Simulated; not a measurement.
## V_Br (site 1) (+1) in a 72-atom cell of BaBr2 (Pnma)

Wanted: the geometry of V_Br (site 1) at charge +1 in BaBr2 (Pnma), and the states that it brings. We take a cell of 72 host atoms with 1 Br taken out.

Program: an electronic-structure code. Level of theory: plane-wave PAW DFT, PBEsol and r2SCAN; relaxation and single points of a defect supercell at fixed charge in a uniform background. Results are calculated unless marked as measured.

Report form: the programs' logs are mostly left out.

### 1. The structure

The cell holds 71 atoms: 24 Ba and 47 Br. Cell: a = 16.302 Å, b = 14.718 Å, c = 9.828 Å, α = 90.0°, β = 90.0°, γ = 90.0°. It derives from BaBr2 (space group Pnma). Nearest the centre at fractional (0.571, 0.417, 0.570): Ba49 at 3.18 Å, Ba40 at 3.20 Å, Ba52 at 3.20 Å, Ba15 at 3.26 Å, Br11 at 3.65 Å, Br23 at 3.65 Å, Br56 at 3.76 Å, Br44 at 3.76 Å. The cell carries charge +1.

Structure file:

```xyz
71
Lattice="16.3018 0.0000 0.0000 0.0000 14.7176 0.0000 0.0000 0.0000 9.8277" Properties=species:S:1:pos:R:3 pbc="T T T"
Ba    2.0172    1.2265    8.6719
Ba    6.1337    3.6794    1.1558
Ba    6.0927    1.2265    6.0697
Ba    2.0582    3.6794    3.7580
Br    0.2272    1.2265    1.6626
Br    7.9237    3.6794    8.1651
Br    4.3027    1.2265    3.2512
Br    3.8482    3.6794    6.5765
Br    2.9101    3.6794    0.6902
Br    5.2408    1.2265    9.1375
Br    6.9855    3.6794    4.2237
Br    1.1654    1.2265    5.6041
Ba    2.0172    6.1323    8.6719
Ba    6.1337    8.5853    1.1558
Ba    6.0927    6.1323    6.0697
Ba    2.0582    8.5853    3.7580
Br    0.2272    6.1323    1.6626
Br    7.9237    8.5853    8.1651
Br    4.3027    6.1323    3.2512
Br    3.8482    8.5853    6.5765
Br    2.9101    8.5853    0.6902
Br    5.2408    6.1323    9.1375
Br    6.9855    8.5853    4.2237
Br    1.1654    6.1323    5.6041
Ba    2.0172   11.0382    8.6719
Ba    6.1337   13.4911    1.1558
Ba    6.0927   11.0382    6.0697
Ba    2.0582   13.4911    3.7580
Br    0.2272   11.0382    1.6626
Br    7.9237   13.4911    8.1651
Br    4.3027   11.0382    3.2512
Br    3.8482   13.4911    6.5765
Br    2.9101   13.4911    0.6902
Br    5.2408   11.0382    9.1375
Br    6.9855   13.4911    4.2237
Br    1.1654   11.0382    5.6041
Ba   10.1681    1.2265    8.6719
Ba   14.2845    3.6794    1.1558
Ba   14.2435    1.2265    6.0697
Ba   10.2091    3.6794    3.7580
Br    8.3781    1.2265    1.6626
Br   16.0745    3.6794    8.1651
Br   12.4535    1.2265    3.2512
Br   11.9991    3.6794    6.5765
Br   11.0609    3.6794    0.6902
Br   13.3917    1.2265    9.1375
Br   15.1364    3.6794    4.2237
Br    9.3163    1.2265    5.6041
Ba   10.1681    6.1323    8.6719
Ba   14.2845    8.5853    1.1558
Ba   14.2435    6.1323    6.0697
Ba   10.2091    8.5853    3.7580
Br    8.3781    6.1323    1.6626
Br   16.0745    8.5853    8.1651
Br   12.4535    6.1323    3.2512
Br   11.9991    8.5853    6.5765
Br   11.0609    8.5853    0.6902
Br   13.3917    6.1323    9.1375
Br   15.1364    8.5853    4.2237
Ba   10.1681   11.0382    8.6719
Ba   14.2845   13.4911    1.1558
Ba   14.2435   11.0382    6.0697
Ba   10.2091   13.4911    3.7580
Br    8.3781   11.0382    1.6626
Br   16.0745   13.4911    8.1651
Br   12.4535   11.0382    3.2512
Br   11.9991   13.4911    6.5765
Br   11.0609   13.4911    0.6902
Br   13.3917   11.0382    9.1375
Br   15.1364   13.4911    4.2237
Br    9.3163   11.0382    5.6041
```

The host's dielectric constants go in as inputs: (3.83, 3.85, 3.88) for the electrons alone, (11.30, 10.17, 11.19) with the ions, from a response run on this crystal (DFPT, PBEsol) at that run's own cell.

The cell's shortest repeat is 9.8 Å.

### 2. Relaxation, PBEsol

Random displacements of about 0.05 Å break the site symmetry at the start, so that the relaxation can reach a distorted minimum if there is one. Forces are taken at one point at (¼, ¼, ¼). The cell holds 1 electron fewer than the neutral one, with a uniform background that keeps it neutral on the whole.

Contents of qp1.relax/input.yaml:

```yaml
crystal:
  lattice:
    - [8.1508802, 0.0, 0.0]
    - [0.0, 4.90586537, 0.0]
    - [0.0, 0.0, 9.8277446]
  atoms:
    - { symbol: Ba, position: [0.24748418, 0.25, 0.88239027] }
    - { symbol: Ba, position: [0.75251582, 0.75, 0.11760973] }
    - { symbol: Ba, position: [0.74748418, 0.25, 0.61760973] }
    - { symbol: Ba, position: [0.25251582, 0.75, 0.38239027] }
    - { symbol: Br, position: [0.02787749, 0.25, 0.16917777] }
    - { symbol: Br, position: [0.97212251, 0.75, 0.83082223] }
    - { symbol: Br, position: [0.52787749, 0.25, 0.33082223] }
    - { symbol: Br, position: [0.47212251, 0.75, 0.66917777] }
    - { symbol: Br, position: [0.35702433, 0.75, 0.07022943] }
    - { symbol: Br, position: [0.64297567, 0.25, 0.92977057] }
    - { symbol: Br, position: [0.85702433, 0.75, 0.42977057] }
    - { symbol: Br, position: [0.14297567, 0.25, 0.57022943] }
  supercell: [2, 3, 1]
  defects: [{ vacancy: 59 }]
total_charge: 1
basis:
  ecutwfc: 420
  xc_grid: 2
hamiltonian:
  xc: pbesol
  pseudopotentials: { kind: paw, paw: { folder: soft_1 }, xc_functional: pbe }
kpoints:
  mp_grid: { grid: [1, 1, 1], shift: [0.25, 0.25, 0.25] }
scf:
  occupations: { method: fixed }
  max_iter: 60
output:
  forces: true
  charged_corrections: { epsilon: [3.83, 3.85, 3.88], static_epsilon: [11.3, 10.17, 11.19] }
relax:
  f_tol: 0.02
  max_steps: 80
  random_displacement: { amplitude: 0.05, seed: 1933 }
checkpoint:
  write: "../qp1.relax.run"
  compress: false
  write_wavefunctions: true
  write_every: 100000
```

Started as:

```
dft run input.yaml --threads 8 --pin off --max-ram 15073MiB --backend cpu --events-out ev --progress --plain --runs-dir out
```

It took 3.9 min on 8 threads of Arm Neoverse N1, shared host; peak memory 4.4 GiB; 27 min of CPU time.

Relaxation path:

| step | energy less that of the first step (eV) | largest force component (eV/Å) |
| --- | --- | --- |
| 1 | 0.0000 | 0.6314 |
| 2 | -0.6641 | 0.2247 |
| 3 | -0.8419 | 0.0329 |
| 4 | -0.8386 | 0.0901 |
| 5 | -0.8508 | 0.0049 |

Relaxation step 4 was tried and not accepted.

The atoms that moved most (Å, from the sites as typed, ahead of the random displacement, the mean shift of all atoms taken out):

| atom | dx | dy | dz | length |
| --- | --- | --- | --- | --- |
| Br56 | -0.219 | -0.209 | -0.013 | 0.303 |
| Br44 | -0.213 | 0.200 | -0.013 | 0.292 |
| Br11 | 0.147 | 0.207 | 0.129 | 0.285 |
| Br23 | 0.145 | -0.206 | 0.128 | 0.283 |
| Ba15 | -0.196 | 0.000 | 0.159 | 0.253 |
| Br55 | -0.181 | 0.002 | 0.107 | 0.210 |
| Br18 | 0.012 | -0.178 | -0.050 | 0.186 |
| Br6 | 0.014 | 0.176 | -0.051 | 0.184 |

The largest force component ends at 0.0049 eV/Å, within the tolerance of 0.02 eV/Å. The energy fell by 0.85 eV, counted from the randomly displaced start.

The atoms nearest to the centre after the run:

| atom | distance (Å) |
| --- | --- |
| Ba49 | 3.234 |
| Ba52 | 3.345 |
| Ba40 | 3.347 |
| Br11 | 3.376 |
| Br23 | 3.376 |
| Br56 | 3.466 |
| Ba15 | 3.476 |
| Br44 | 3.478 |

### 3. Single point on the relaxed structure

The relaxed structure is kept and the sampling changed to a 2×2×2 shifted mesh. This run also reports how far each state near the gap is spread.

The sampling is now a 2×2×2 shifted mesh.

Contents of qp1.point/input.yaml:

```yaml
crystal:
  checkpoint: "../qp1.relax.run"
  host: checkpoint
total_charge: 1
basis:
  ecutwfc: 420
  xc_grid: 2
hamiltonian:
  xc: pbesol
  pseudopotentials: { kind: paw, paw: { folder: soft_1 }, xc_functional: pbe }
kpoints:
  mp_grid: { grid: [2, 2, 2], shift: [0.5, 0.5, 0.5] }
scf:
  occupations: { method: fermi_dirac, width: 0.01 }
  max_iter: 60
output:
  forces: true
  eigenvalues: true
  charged_corrections:
    epsilon: [3.83, 3.85, 3.88]
    static_epsilon: [11.3, 10.17, 11.19]
    defect_position: [0.571488, 0.416667, 0.570229]
  eigenstates: { localisation: true }
  populations: true
  band_densities: [{ bands: [v1, v1] }, { bands: [c1, c1] }]
  write_density: true
  write_potential: true
  volumetric_format: npy
checkpoint:
  read: "../qp1.relax.run"
  write: "../qp1.point.run"
  compress: false
  write_wavefunctions: false
  write_every: 100000
```

Wall time 4.7 min (8 threads); peak memory 12 GiB.

Under PBEsol at a 2×2×2 shifted mesh the largest force component on this structure is 0.00 eV/Å.

From eigenstates.tsv, first k-point; energies on the run's zero. The participation number counts the atoms that a state is spread over, of 71; bands count from 0.

| spin | band | energy (eV) | occupation | participation | largest share on | share |
| --- | --- | --- | --- | --- | --- | --- |
| both | 278 | 4.184 | 2.00 | 39.1 | Br12 | 0.06 |
| both | 279 | 4.196 | 2.00 | 34.6 | Br47 | 0.07 |
| both | 280 | 4.214 | 2.00 | 37.2 | Br21 | 0.05 |
| both | 281 | 4.251 | 2.00 | 30.4 | Br9 | 0.09 |
| both | 282 | 4.271 | 2.00 | 38.5 | Br9 | 0.05 |
| both | 283 | 4.297 | 2.00 | 27.1 | Br21 | 0.09 |
| both | 284 | 8.529 | 0.00 | 18.4 | Ba15 | 0.12 |
| both | 285 | 8.791 | 0.00 | 55.1 | Ba49 | 0.03 |
| both | 286 | 9.011 | 0.00 | 53.9 | Ba40 | 0.04 |
| both | 287 | 9.090 | 0.00 | 53.1 | Ba52 | 0.04 |
| both | 288 | 9.110 | 0.00 | 56.1 | Ba62 | 0.03 |

Under PBEsol at the first k-point of a 2×2×2 shifted mesh, the highest filled state is spread over 27 of 71 atoms, and the lowest empty one, 4.23 eV above it, is spread over 18 of 71 atoms.

Löwdin populations of the atoms near the centre, and their excess over far atoms of the same element, which can also hold differences between inequivalent host sites (the log counts sites from 0):

| atom | distance from the centre (Å) | electrons | excess |
| --- | --- | --- | --- |
| Ba49 | 3.23 | 8.377 | -0.005 |
| Ba52 | 3.35 | 8.373 | -0.010 |
| Ba40 | 3.35 | 8.373 | -0.010 |
| Br11 | 3.38 | 7.679 | 0.003 |
| Br23 | 3.38 | 7.679 | 0.003 |
| Br56 | 3.47 | 7.684 | 0.008 |
| Ba15 | 3.48 | 8.375 | -0.007 |
| Br44 | 3.48 | 7.684 | 0.008 |

Smooth density of the highest filled band in the ac plane at fractional y = 0.417, through the centre, with atoms of Ba and Br within 0.45 Å of it.

Ten even steps from '0' (-0.44 × 1e-2 Å⁻³) to '9' (4.49 × 1e-2 Å⁻³), each cell a mean:
```
00000000012696044210000000000000011101110000
00011000112572187311000000000000011101110000
00111000011221375210000000000000001101110000
00011010011111232110000000000000000001100000
00000000000000111100000000000000000000000000
00000000000000011000000000000000000000000000
00000000000000000000000000000000000000000000
11111110000001110000000000000000000000000001
12111111000001100000000000000000000000000001
23202211000000001100000000000000000000000011
23102211000000001100000000000000000000000011
11111110000000000000000000000000000000000001
11111110001000000000000000000000000000000000
00000000111111110000000000000000111000000000
00000001122112110000000000000001111100000000
00000001133013211000000000000001001100000000
10000001122013211000010000000001111100000011
11110001111112110001111011000000111000000111
11111000011011100001121011100000000000001122
01211000000000000001121021100000000000001122
02211000000000000001110121100000000000001111
11111000000111100000110111100000000000000111
11110000001122101000000111000000000000000000
00000000011365111110000000000000000100000000
```
Columns run along a (16.3 Å), rows up along c (9.8 Å). Atoms in or near the plane, at fractional coordinates: Ba at (0.12, 0.89), Ba at (0.36, 0.63), Br at (0.01, 0.17), Br at (0.26, 0.33), Br at (0.32, 0.94), Br at (0.07, 0.57), Ba at (0.63, 0.89), Ba at (0.87, 0.62), Br at (0.52, 0.17), Br at (0.75, 0.34), Br at (0.83, 0.93).

Smooth density of the lowest empty band in the ac plane at fractional y = 0.417, through the centre, with atoms of Ba and Br within 0.45 Å of it.

Values in units of 1e-2 Å⁻³, 13 rows by 16 columns, each cell a mean:
```
0.1 0.1 0.0 0.0 0.1 0.1 0.1 0.1 0.1 0.2 1.7 0.5 0.1 0.0 0.0 0.0
0.1 0.1 0.1 0.2 0.1 0.0 0.0 0.1 0.2 0.3 0.4 0.1 0.0 0.0 0.0 0.0
0.0 0.0 0.2 0.5 0.4 0.1 0.0 0.5 1.1 2.0 0.5 0.0 0.0 0.1 0.1 0.0
0.0 0.0 0.1 0.6 1.4 0.4 0.4 1.6 2.1 2.8 1.2 0.1 0.0 0.0 0.0 0.0
0.0 0.0 0.1 0.6 2.5 1.2 1.5 3.3 2.4 2.2 1.2 0.2 0.0 0.0 0.0 0.1
0.0 0.0 0.0 0.3 1.1 0.4 1.0 2.6 2.2 2.0 1.2 0.3 0.0 0.0 0.0 0.0
0.0 0.0 0.0 0.1 0.1 0.0 0.2 1.1 1.7 2.0 1.3 0.2 0.0 0.1 0.1 0.0
0.0 0.0 0.0 0.0 0.0 0.0 0.0 0.3 1.0 1.7 1.0 0.1 0.1 0.1 0.1 0.0
0.0 0.0 0.0 0.0 0.0 0.0 0.0 0.1 0.3 0.8 0.4 0.2 0.3 0.3 0.1 0.0
0.0 0.0 0.0 0.0 0.0 0.1 0.1 0.0 0.0 0.2 0.1 0.0 0.3 0.3 0.1 0.0
0.0 0.0 0.0 0.0 0.0 0.1 0.2 0.1 0.0 0.0 0.1 0.0 0.1 0.2 0.1 0.0
0.0 0.0 0.0 0.0 0.0 0.1 0.2 0.2 0.2 0.1 0.3 0.2 0.0 0.1 0.0 0.0
0.0 0.0 0.0 0.0 0.0 0.1 0.1 0.1 0.1 0.3 1.5 0.5 0.0 0.0 0.0 0.0
```
Columns run along a (16.3 Å), rows up along c (9.8 Å). Atoms in or near the plane, at fractional coordinates: Ba at (0.12, 0.89), Ba at (0.36, 0.63), Br at (0.01, 0.17), Br at (0.26, 0.33), Br at (0.32, 0.94), Br at (0.07, 0.57), Ba at (0.63, 0.89), Ba at (0.87, 0.62), Br at (0.52, 0.17), Br at (0.75, 0.34), Br at (0.83, 0.93).

Valence density in the ac plane at fractional y = 0.417, through the centre, with atoms of Ba and Br within 0.45 Å of it. It is the smooth field of the valence electrons, not physical close to the nuclei.

Ten even steps from '0' (-0.1 e/Å³) to '9' (1.3 e/Å³), each cell a mean:
```
00147984111485386210000013688521136857731000
01389798312584186210000026988952137605831000
01497469411368884100000027845962126878631000
01389798311135542100000026978951113566310000
00147874100111221100000013688621011222110000
00112321000001222210000001232110000111211000
01111110000012578631000000000000000125653100
12443210000014988962000000000000000269997311
25887420000016954883000000000000001398579511
48527721000014987972000000000000001388579411
48527721000012689731000000000000000259997211
26888421000011233210000000000000011124542101
12443210011221111000000000000011222111110000
01111100124554210000000000000113665311000000
00000001248787310000000000000137868621000000
00000001267138410000000000000148406731000000
22110001258568410000112211000137758621000011
66421000136775210001246642100124676310000124
77731000012332100001477784100011222100000258
03851000001111000012582176210000011000001268
57841000000000000001486685200000000000001258
77521000000011110001257753100000000111000135
33211100000123331100122321110000011232110112
11112321001258873100001111222110113677421001
```
Columns run along a (16.3 Å), rows up along c (9.8 Å). Atoms in or near the plane, at fractional coordinates: Ba at (0.12, 0.89), Ba at (0.36, 0.63), Br at (0.01, 0.17), Br at (0.26, 0.33), Br at (0.32, 0.94), Br at (0.07, 0.57), Ba at (0.63, 0.89), Ba at (0.87, 0.62), Br at (0.52, 0.17), Br at (0.75, 0.34), Br at (0.83, 0.93).

### 4. Single point, r2SCAN

r2SCAN on the same structure is run to see how far the result rests on the functional, though not on the errors that semilocal functionals share; the sampling changes too, to one point at (¼, ¼, ¼), so differences hold both changes.

The sampling is now one point at (¼, ¼, ¼).

Contents of qp1.r2scan/input.yaml:

```yaml
crystal:
  checkpoint: "../qp1.relax.run"
  host: checkpoint
total_charge: 1
basis:
  ecutwfc: 500
  xc_grid: 2
hamiltonian:
  xc: r2scan
  pseudopotentials: { kind: paw, paw: { folder: soft_1 } }
kpoints:
  mp_grid: { grid: [1, 1, 1], shift: [0.25, 0.25, 0.25] }
scf:
  occupations: { method: fermi_dirac, width: 0.01 }
  max_iter: 60
output:
  forces: true
  eigenvalues: true
  charged_corrections:
    epsilon: [3.83, 3.85, 3.88]
    static_epsilon: [11.3, 10.17, 11.19]
    defect_position: [0.571488, 0.416667, 0.570229]
checkpoint:
  write: "../qp1.r2scan.run"
  compress: false
  write_wavefunctions: false
  write_every: 100000
```

Run time: 2.1 min. Hardware: 8 threads; peak memory 5.7 GiB.

Under r2SCAN at one point at (¼, ¼, ¼) the largest force component on this structure is 0.09 eV/Å. Filled and empty levels lie 4.69 eV apart, against 4.23 eV under PBEsol at the same k-points.

### 5. A run that was set up wrongly

The same state is set up once more, with less care.

Contents of qp1.try0/input.yaml:

```yaml
crystal:
  lattice:
    - [16.3017604, 0.0, 0.0]
    - [0.0, 14.71759611, 0.0]
    - [0.0, 0.0, 9.8277446]
  atoms:
    - { symbol: Ba, position: [0.12661015, 0.08227813, 0.87938645] }
    - { symbol: Ba, position: [0.37461436, 0.25155897, 0.12807587] }
[... 3 atom lines left out ...]
    - { symbol: Br, position: [0.48692533, 0.26188493, 0.8251514] }
[... 4 atom lines left out ...]
    - { symbol: Br, position: [0.43752466, 0.26395024, 0.44243827] }
[... 3 atom lines left out ...]
    - { symbol: Ba, position: [0.3616832, 0.41657717, 0.63328783] }
[... 2 atom lines left out ...]
    - { symbol: Br, position: [0.48680367, 0.57112735, 0.82522745] }
[... 4 atom lines left out ...]
    - { symbol: Br, position: [0.43737807, 0.5692282, 0.44235096] }
[... 16 atom lines left out ...]
    - { symbol: Ba, position: [0.62835635, 0.24338398, 0.370817] }
[... 3 atom lines left out ...]
    - { symbol: Br, position: [0.7230081, 0.26349703, 0.66736417] }
[... 4 atom lines left out ...]
    - { symbol: Ba, position: [0.62807588, 0.41655923, 0.88560962] }
[... 2 atom lines left out ...]
    - { symbol: Ba, position: [0.62821309, 0.58989662, 0.37094831] }
    - { symbol: Br, position: [0.51858244, 0.41652409, 0.17263367] }
[... 1 atom line left out ...]
    - { symbol: Br, position: [0.75284842, 0.41669191, 0.34126304] }
    - { symbol: Br, position: [0.72261002, 0.56905094, 0.66737946] }
[... 14 atom lines left out ...]
    - { symbol: Br, position: [0.57161048, 0.74956065, 0.56940968] }
  host:
    repeats: [2, 3, 1]
    atoms:
      - { symbol: Ba, position: [0.24748418, 0.25, 0.88239027] }
      - { symbol: Ba, position: [0.75251582, 0.75, 0.11760973] }
      # ... 10 more atoms of the perfect host
total_charge: 0.5
basis:
  ecutwfc: 420
  xc_grid: 2
hamiltonian:
  xc: pbesol
  pseudopotentials: { kind: paw, paw: { folder: soft_1 }, xc_functional: pbe }
kpoints:
  mp_grid: { grid: [1, 1, 1], shift: [0.25, 0.25, 0.25] }
scf:
  occupations: { method: fixed }
  max_iter: 60
output:
  forces: true
  eigenvalues: true
  charged_corrections:
    epsilon: [3.83, 3.85, 3.88]
    static_epsilon: [11.3, 10.17, 11.19]
    defect_position: [0.571488, 0.416667, 0.570229]
```

Wall time 0.17 s (8 threads); peak memory 0.072 GiB.

The input was rejected at the start.

The program's message: “Error: inconsistent input (total_charge, scf.occupations.method): 0.5 gives a fractional electron count (568.500) which fixed/explicit occupations and the σ = 0 step fill (a smearing width below the s …”

The fault put into the input: a charge that the system can't hold.

What was changed: total_charge = 0.5 (was 1).

From the caveats of place-levels on the PBEsol run of this state at a 2×2×2 shifted mesh, each cut to its opening words:

- charge +1: it parts from the run at its places by a charge that spreads by about 1.8 Å along one vector (1.7 Å or more is wide), by its potential at epsilon [3.83, 3.85, [...]
- charge +1: its displacements don't fall off away from the defect: farther atoms stand 0.056 Å off the host's places

### 6. Outcome

```
charge                                                                 : +1
total moment                                                           : none, the run has no spin polarisation
energy gained in the first finished relaxation of this state as set up : 0.85 eV, from the randomly displaced start
largest displacement from the ideal sites (PBEsol)                     : 0.30 Å
atoms nearest to the centre (PBEsol)                                   : Ba 3.23, Ba 3.35, Ba 3.35, Br 3.38, Br 3.38, Br 3.47, Ba 3.48, Br 3.48 Å
highest filled state at the first k-point                              : spread over 27 of 71 atoms
lowest empty state at the first k-point                                : 4.23 eV above it, spread over 18 of 71 atoms
```

In words: At charge +1 the cell relaxes by 0.85 eV from its start (a figure that depends in part on that start) in its first finished relaxation; after the last one (PBEsol) atoms stand up to 0.30 Å from the ideal sites; at the first k-point the highest filled state is spread over 27 of 71 atoms and the lowest empty one lies 4.23 eV above it. place-levels (PBEsol) holds charge +1 at 0 μB, and puts (+1/0) at 3.65 eV above the valence top, with a gap of 4.12 eV. The energy fell by 0.851 eV from the randomly displaced start; against the sites as typed, Br56 ends farthest off, by 0.30 Å, once the mean shift is taken out. Against a neutral run at the same places, place-levels reads the difference in charge as wide (1.82 Å where it is widest against the cell, wide from 1.70 Å); the carrier so read can be that of either run. Limits: PBEsol makes the gap too small and tends to spread out bound carriers; spin–orbit coupling, which can matter with heavy atoms, is left out.

[Logs are printed without paths, hosts, clocks, repeated set-up lines and the standing remarks that a program may print on its own settings, such as how far it seeks lower states.]

[Hosts, paths, dates, database ids (printed as entryN), source tags and the programs' standing remarks are cut or masked in the printed files.]

[A defect's name tells the site on which it was built; relaxed atoms can leave that site.]

[For some hosts the program warned that the k-mesh of the response run may be too coarse for force constants and the static dielectric constant; such warnings are not shown here.]
